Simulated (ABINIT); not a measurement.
# GaP (F-43m): a self-consistent loop beyond G0W0, cycle by cycle

Aim: iterate the self-energy on GaP (F-43m) and follow the gap from cycle to cycle.

Method: PBE and many-body steps on it, plane waves, in ABINIT 10.8.3.

**Experimental background.**

- Gap 2.25 ± 0.04 eV: optical gap from Tauc plot (fundamental, indirect); spectroscopic ellipsometry, Tauc-Lorentz fit and Tauc plot; 300 K; film (GaP layer on Si reference sample) on Si (“Assessment of GaPSb/Si tandem material association properties for photoelectrochemical cells”, 2020, arxiv:2002.02774).

Report form: the programs' logs are mostly left out.

### Step 1. Starting point

Symmetry: F-43m, No. 216, cubic system. Conventional cell: a = 5.450 Å, b = 5.450 Å, c = 5.450 Å, α = 90.00°, β = 90.00°, γ = 90.00°. Ga has 4 P at 2.36 Å nearest. Nearest to P lie 4 Ga at 2.36 Å. Farther neighbours are not listed.

The cell and positions come from the Crystallography Open Database and are kept as given unless a step says otherwise.

### Step 2. Empty states on the mesh, 4×4×4 mesh, 84 bands

This step: ABINIT 10.8.3; DFT, PBE, plane waves, norm-conserving pseudopotentials.

The sums over transitions need many empty states on a uniform mesh; this step solves for them.

Contents of run.abi:

```
acell 3*1.0 Angstrom
rprim 
  0.000000000000 2.725250000000 2.725250000000
  2.725250000000 0.000000000000 2.725250000000
  2.725250000000 2.725250000000 0.000000000000
ntypat 2
znucl 31 15
natom 2
typat 1 2
xred 
  0.000000000000 0.000000000000 0.000000000000
  0.250000000000 0.250000000000 0.250000000000
pp_dirpath "pseudos"
pseudos "Ga.upf, P.upf"
ecut 45
ngkpt 4 4 4
nshiftk 1
shiftk 0 0 0
kptopt 1
chksymbreak 0
iscf -2
irdden 1
istwfk *1
nband 84
nbdbuf 6
tolwfr 1e-09
nstep 60
prtvol 0
indata_prefix "in"
outdata_prefix "out"
tmpdata_prefix "tmp"
```

Started as:

```console
> OMP_NUM_THREADS=1 mpirun -n 4 abinit run.abi > log
```

It took 18 s on 4 MPI ranks of Intel Xeon Platinum 8559C (Emerald Rapids), shared host; peak memory 0.34 GiB; 71 s of CPU time.

This step gave:

- gap: 1.653 eV
- k of the valence top: 0, 0, 0
- k of the conduction bottom: 0.5, 0.5, 0
- least direct gap: 1.809 eV
- k points computed: 8
- lowest point of the top converged band, above the valence top: 68.0696 eV

On this mesh the gap is 1.653 eV.

The density comes from a self-consistent run that is not shown.

### Step 3. Screening, 4×4×4 mesh, 78 bands, screening to 136.1 eV

The RPA dielectric matrix is built and inverted for each q.

This step: RPA screening on PBE, plane waves, norm-conserving pseudopotentials.

Edit run.abi of step 2 so:

```diff
@@ -20,10 +20,11 @@
 chksymbreak 0
-iscf -2
-irdden 1
 istwfk *1
-nband 84
-nbdbuf 6
-tolwfr 1e-09
-nstep 60
-prtvol 0
+occopt 1
+irdwfk 1
+optdriver 3
+nband 78
+ecuteps 5
+inclvkb 2
+awtr 1
+symchi 1
 indata_prefix "in"
```

It took 17 s on 4 MPI ranks; peak memory 0.81 GiB.

This step gave:

| Quantity | Value |
| --- | --- |
| ε∞ with local fields, on this mesh, along the program's q direction | 18.11 |
| the same without local fields | 19.71 |
| plasma frequency | 29.76 eV |
| plane waves in the screening matrix | 137 |

Local fields lower ε∞ by 8 %. On a Γ-centred mesh this coarse the value itself is usually too large, while a short band sum pulls it down.

### Step 4. G0W0

The self-energy is evaluated for the states that the input lists, and the levels follow from it, in one-shot runs by the linearised quasiparticle equation.

This step: G0W0 on PBE, plane waves, norm-conserving pseudopotentials.

Edit run.abi of step 3 so:

```diff
@@ -23,8 +23,17 @@
 irdwfk 1
-optdriver 3
+optdriver 4
 nband 78
+gwcalctyp 0
+ecutsigx 45
+symsigma 1
+nkptgw 2
+kptgw 
+  0.0000000000 0.0000000000 0.0000000000
+  0.5000000000 0.5000000000 0.0000000000
+bdgw 
+  11 17
+  12 15
 ecuteps 5
-inclvkb 2
-awtr 1
-symchi 1
+irdscr 1
+ppmodel 1
 indata_prefix "in"
```

Elapsed: 5.2 s, on 4 MPI ranks; peak memory 0.71 GiB.

Numbers from this step:

| Quantity | Value |
| --- | --- |
| G0W0 gap on the points computed | 2.174 eV |
| starting gap on the mesh | 1.653 eV |
| k of the valence top | 0, 0, 0 |
| k of the conduction bottom | 0.5, 0.5, 0 |
| Z at the valence top | 0.784 |
| Z at the conduction bottom | 0.808 |
| least direct G0W0 gap on the computed points | 2.680 eV |

The gap on the mesh goes from 1.65 eV to 2.17 eV, a correction of +0.52 eV.

### Step 5. QSGW, cycle 1

This step: QSGW on PBE, plane waves, norm-conserving pseudopotentials.

Edit run.abi of step 4 so:

```diff
@@ -25,12 +25,24 @@
 nband 78
-gwcalctyp 0
+gwcalctyp 28
 ecutsigx 45
-symsigma 1
-nkptgw 2
+symsigma 0
+nkptgw 8
 kptgw 
   0.0000000000 0.0000000000 0.0000000000
+  0.2500000000 0.0000000000 0.0000000000
+  0.5000000000 0.0000000000 0.0000000000
+  0.2500000000 0.2500000000 0.0000000000
+  0.5000000000 0.2500000000 0.0000000000
+  -0.2500000000 0.2500000000 0.0000000000
   0.5000000000 0.5000000000 0.0000000000
+  -0.2500000000 0.5000000000 0.2500000000
 bdgw 
-  11 17
-  12 15
+  11 23
+  11 23
+  11 23
+  11 23
+  11 23
+  11 23
+  11 23
+  11 23
 ecuteps 5
@@ -38,2 +50,3 @@
 ppmodel 1
+rhoqpmix 0.3
 indata_prefix "in"
```

It took 93 s on 4 MPI ranks; peak memory 1.3 GiB; 6.2 min of CPU time.

This step gave:

| Property | Result |
| --- | --- |
| quasiparticle gap on the mesh | 2.307 eV |
| gap of the density functional on the mesh | 1.653 eV |
| k of the valence top | 0, 0, 0 |
| k of the conduction bottom | 0.5, 0.5, 0 |
| Z at the valence top | 1 |
| Z at the conduction bottom | 1 |
| least direct quasiparticle gap on the computed points | 2.887 eV |

Against G0W0 in ABINIT (4×4×4 mesh, 78 bands, screening to 136.1 eV, Godby-Needs plasmon pole), the gap moves by +0.133 eV.

### Step 6. Screening, 4×4×4 mesh, 78 bands, screening to 136.1 eV

This step: RPA screening on PBE, plane waves, norm-conserving pseudopotentials.

Contents of run.abi:

```
acell 3*1.0 Angstrom
rprim 
  0.000000000000 2.725250000000 2.725250000000
  2.725250000000 0.000000000000 2.725250000000
  2.725250000000 2.725250000000 0.000000000000
ntypat 2
znucl 31 15
natom 2
typat 1 2
xred 
  0.000000000000 0.000000000000 0.000000000000
  0.250000000000 0.250000000000 0.250000000000
pp_dirpath "pseudos"
pseudos "Ga.upf, P.upf"
ecut 45
ngkpt 4 4 4
nshiftk 1
shiftk 0 0 0
kptopt 1
chksymbreak 0
istwfk *1
occopt 1
irdwfk 1
optdriver 3
nband 78
ecuteps 5
inclvkb 2
awtr 1
symchi 1
gwcalctyp 28
mbpt_sciss 0.989 eV
nqptdm 1
qptdm 
  0 0 0
indata_prefix "in"
outdata_prefix "out"
tmpdata_prefix "tmp"
```

It took 4.6 s on 4 MPI ranks; peak memory 0.55 GiB; 18 s of CPU time.

This step gave:

- ε∞ with local fields, on this mesh, along the program's q direction: 14.24
- the same without local fields: 15.36
- plasma frequency: 29.76 eV
- plane waves in the screening matrix: 137

This screening uses the functional's bands under a rigid shift, the mean opening of the cycle before.

### Step 7. Screening, 4×4×4 mesh, 78 bands, screening to 136.1 eV

This step: RPA screening on PBE from quasiparticle energies and orbitals, plane waves, norm-conserving pseudopotentials.

Edit run.abi of step 6 so:

```diff
@@ -29,7 +29,13 @@
 symchi 1
+irdqps 1
 gwcalctyp 28
-mbpt_sciss 0.989 eV
-nqptdm 1
+nqptdm 7
 qptdm 
-  0 0 0
+  0.2500000000 0.0000000000 0.0000000000
+  0.5000000000 0.0000000000 0.0000000000
+  0.2500000000 0.2500000000 0.0000000000
+  0.5000000000 0.2500000000 0.0000000000
+  -0.2500000000 0.2500000000 0.0000000000
+  0.5000000000 0.5000000000 0.0000000000
+  -0.2500000000 0.5000000000 0.2500000000
 indata_prefix "in"
```

Contents of mrgscr.stdin:

```
2
merged
q0_SCR
out_SCR
1
```

Started as:

```console
> OMP_NUM_THREADS=1 mpirun -n 4 abinit run.abi > log; mrgscr < mrgscr.stdin
```

Run time: 15 s. Hardware: 4 MPI ranks; peak memory 0.76 GiB; 59 s of CPU time.

Numbers from this step:

```
plasma frequency                    : 29.76 eV
plane waves in the screening matrix : 137
```

This screening reads the quasiparticle levels of the cycle before.

### Step 8. QSGW, cycle 2

The corrected levels of the last cycle go back in.

This step: QSGW on PBE, plane waves, norm-conserving pseudopotentials.

Edit run.abi of step 7 so:

```diff
@@ -23,12 +23,10 @@
 irdwfk 1
-optdriver 3
+optdriver 4
 nband 78
-ecuteps 5
-inclvkb 2
-awtr 1
-symchi 1
-irdqps 1
 gwcalctyp 28
-nqptdm 7
-qptdm 
+ecutsigx 45
+symsigma 0
+nkptgw 8
+kptgw 
+  0.0000000000 0.0000000000 0.0000000000
   0.2500000000 0.0000000000 0.0000000000
@@ -40,2 +38,16 @@
   -0.2500000000 0.5000000000 0.2500000000
+bdgw 
+  11 23
+  11 23
+  11 23
+  11 23
+  11 23
+  11 23
+  11 23
+  11 23
+ecuteps 5
+irdscr 1
+ppmodel 1
+irdqps 1
+rhoqpmix 0.3
 indata_prefix "in"
```

Started as:

```console
> OMP_NUM_THREADS=1 mpirun -n 4 abinit run.abi > log
```

Wall time 95 s (4 MPI ranks); peak memory 1.3 GiB.

Numbers from this step:

```yaml
quasiparticle_gap_on_the_mesh: 2.362 eV
gap_of_the_density_functional_on_the_mesh: 1.653 eV
k_of_the_valence_top: 0, 0, 0
k_of_the_conduction_bottom: 0.5, 0.5, 0
least_direct_quasiparticle_gap_on_the_computed_points: 2.949 eV
```

Against the cycle before, the gap moves by +0.055 eV.

### Step 9. Screening, 4×4×4 mesh, 78 bands, screening to 136.1 eV

This step: RPA screening on PBE, plane waves, norm-conserving pseudopotentials.

Contents of run.abi:

```
acell 3*1.0 Angstrom
rprim 
  0.000000000000 2.725250000000 2.725250000000
  2.725250000000 0.000000000000 2.725250000000
  2.725250000000 2.725250000000 0.000000000000
ntypat 2
znucl 31 15
natom 2
typat 1 2
xred 
  0.000000000000 0.000000000000 0.000000000000
  0.250000000000 0.250000000000 0.250000000000
pp_dirpath "pseudos"
pseudos "Ga.upf, P.upf"
ecut 45
ngkpt 4 4 4
nshiftk 1
shiftk 0 0 0
kptopt 1
chksymbreak 0
istwfk *1
occopt 1
irdwfk 1
optdriver 3
nband 78
ecuteps 5
inclvkb 2
awtr 1
symchi 1
gwcalctyp 28
mbpt_sciss 1.050 eV
nqptdm 1
qptdm 
  0 0 0
indata_prefix "in"
outdata_prefix "out"
tmpdata_prefix "tmp"
```

Elapsed: 4.3 s, on 4 MPI ranks; peak memory 0.59 GiB.

Numbers from this step:

```
ε∞ with local fields, on this mesh, along the program's q direction : 14.06
the same without local fields                                       : 15.16
plasma frequency                                                    : 29.76 eV
plane waves in the screening matrix                                 : 137
```

This screening uses the functional's bands under a rigid shift, the mean opening of the cycle before.

### Step 10. Screening, 4×4×4 mesh, 78 bands, screening to 136.1 eV

This step: RPA screening on PBE from quasiparticle energies and orbitals, plane waves, norm-conserving pseudopotentials.

Edit run.abi of step 9 so:

```diff
@@ -29,7 +29,13 @@
 symchi 1
+irdqps 1
 gwcalctyp 28
-mbpt_sciss 1.050 eV
-nqptdm 1
+nqptdm 7
 qptdm 
-  0 0 0
+  0.2500000000 0.0000000000 0.0000000000
+  0.5000000000 0.0000000000 0.0000000000
+  0.2500000000 0.2500000000 0.0000000000
+  0.5000000000 0.2500000000 0.0000000000
+  -0.2500000000 0.2500000000 0.0000000000
+  0.5000000000 0.5000000000 0.0000000000
+  -0.2500000000 0.5000000000 0.2500000000
 indata_prefix "in"
```

mrgscr.stdin is that of step 7.

Started as:

```console
> OMP_NUM_THREADS=1 mpirun -n 4 abinit run.abi > log; mrgscr < mrgscr.stdin
```

Wall time 15 s (4 MPI ranks); peak memory 0.76 GiB; 60 s of CPU time.

This step gave:

* plasma frequency: 29.76 eV
* plane waves in the screening matrix: 137

This screening reads the quasiparticle levels of the cycle before.

### Step 11. QSGW, cycle 3

This step: QSGW on PBE, plane waves, norm-conserving pseudopotentials.

Edit run.abi of step 10 so:

```diff
@@ -23,12 +23,10 @@
 irdwfk 1
-optdriver 3
+optdriver 4
 nband 78
-ecuteps 5
-inclvkb 2
-awtr 1
-symchi 1
-irdqps 1
 gwcalctyp 28
-nqptdm 7
-qptdm 
+ecutsigx 45
+symsigma 0
+nkptgw 8
+kptgw 
+  0.0000000000 0.0000000000 0.0000000000
   0.2500000000 0.0000000000 0.0000000000
@@ -40,2 +38,16 @@
   -0.2500000000 0.5000000000 0.2500000000
+bdgw 
+  11 23
+  11 23
+  11 23
+  11 23
+  11 23
+  11 23
+  11 23
+  11 23
+ecuteps 5
+irdscr 1
+ppmodel 1
+irdqps 1
+rhoqpmix 0.3
 indata_prefix "in"
```

Started as:

```console
> OMP_NUM_THREADS=1 mpirun -n 4 abinit run.abi > log
```

Elapsed: 88 s, on 4 MPI ranks; peak memory 1.3 GiB.

Numbers from this step:

```yaml
quasiparticle_gap_on_the_mesh: 2.371 eV
gap_of_the_density_functional_on_the_mesh: 1.653 eV
k_of_the_valence_top: 0, 0, 0
k_of_the_conduction_bottom: 0.5, 0.5, 0
least_direct_quasiparticle_gap_on_the_computed_points: 2.958 eV
```

Against the cycle before, the gap moves by +0.009 eV.

### Step 12. Screening, 4×4×4 mesh, 78 bands, screening to 136.1 eV

This step: RPA screening on PBE, plane waves, norm-conserving pseudopotentials.

Contents of run.abi:

```
acell 3*1.0 Angstrom
rprim 
  0.000000000000 2.725250000000 2.725250000000
  2.725250000000 0.000000000000 2.725250000000
  2.725250000000 2.725250000000 0.000000000000
ntypat 2
znucl 31 15
natom 2
typat 1 2
xred 
  0.000000000000 0.000000000000 0.000000000000
  0.250000000000 0.250000000000 0.250000000000
pp_dirpath "pseudos"
pseudos "Ga.upf, P.upf"
ecut 45
ngkpt 4 4 4
nshiftk 1
shiftk 0 0 0
kptopt 1
chksymbreak 0
istwfk *1
occopt 1
irdwfk 1
optdriver 3
nband 78
ecuteps 5
inclvkb 2
awtr 1
symchi 1
gwcalctyp 28
mbpt_sciss 1.067 eV
nqptdm 1
qptdm 
  0 0 0
indata_prefix "in"
outdata_prefix "out"
tmpdata_prefix "tmp"
```

The job ended after 5.1 s (4 MPI ranks; peak memory 0.55 GiB; 20 s of CPU time).

This step gave:

```yaml
eps_infinity_with_local_fields_on_this_mesh_along_the_program_s_q_direction: 14.01
the_same_without_local_fields: 15.11
plasma_frequency: 29.76 eV
plane_waves_in_the_screening_matrix: 137
```

This screening uses the functional's bands under a rigid shift, the mean opening of the cycle before.

### Step 13. Screening, 4×4×4 mesh, 78 bands, screening to 136.1 eV

This step: RPA screening on PBE from quasiparticle energies and orbitals, plane waves, norm-conserving pseudopotentials.

Edit run.abi of step 12 so:

```diff
@@ -29,7 +29,13 @@
 symchi 1
+irdqps 1
 gwcalctyp 28
-mbpt_sciss 1.067 eV
-nqptdm 1
+nqptdm 7
 qptdm 
-  0 0 0
+  0.2500000000 0.0000000000 0.0000000000
+  0.5000000000 0.0000000000 0.0000000000
+  0.2500000000 0.2500000000 0.0000000000
+  0.5000000000 0.2500000000 0.0000000000
+  -0.2500000000 0.2500000000 0.0000000000
+  0.5000000000 0.5000000000 0.0000000000
+  -0.2500000000 0.5000000000 0.2500000000
 indata_prefix "in"
```

mrgscr.stdin is that of step 10.

Started as:

```console
> OMP_NUM_THREADS=1 mpirun -n 4 abinit run.abi > log; mrgscr < mrgscr.stdin
```

The job ended after 15 s (4 MPI ranks; peak memory 0.76 GiB; 59 s of CPU time).

Numbers from this step:

```yaml
plasma_frequency: 29.76 eV
plane_waves_in_the_screening_matrix: 137
```

This screening reads the quasiparticle levels of the cycle before.

[end of part 1 of 2]

[Paths, hosts, dates, memory and timing lines, banners, echoed tables and standing remarks are left out of the program output.]

[Logs are printed without paths, hosts, clocks, repeated set-up lines and the standing remarks that a program may print on its own settings, such as how far it seeks lower states.]

[Runs of the session that timed out or met a known fault of the program may be left out.]

[Hosts, paths, dates, database ids (printed as entryN), source tags and the programs' standing remarks are cut or masked in the printed files.]

[G0W0 gaps are taken among the corrected bands and points alone; a level outside them can change the order at an edge.]

[Where the unnamed code stands beside ABINIT at settings called matched, ABINIT's density can come from a denser mesh and the files from another edition; pairs whose starting gaps differed by over 0.03 eV were left out, so agreement reads better than it is.]
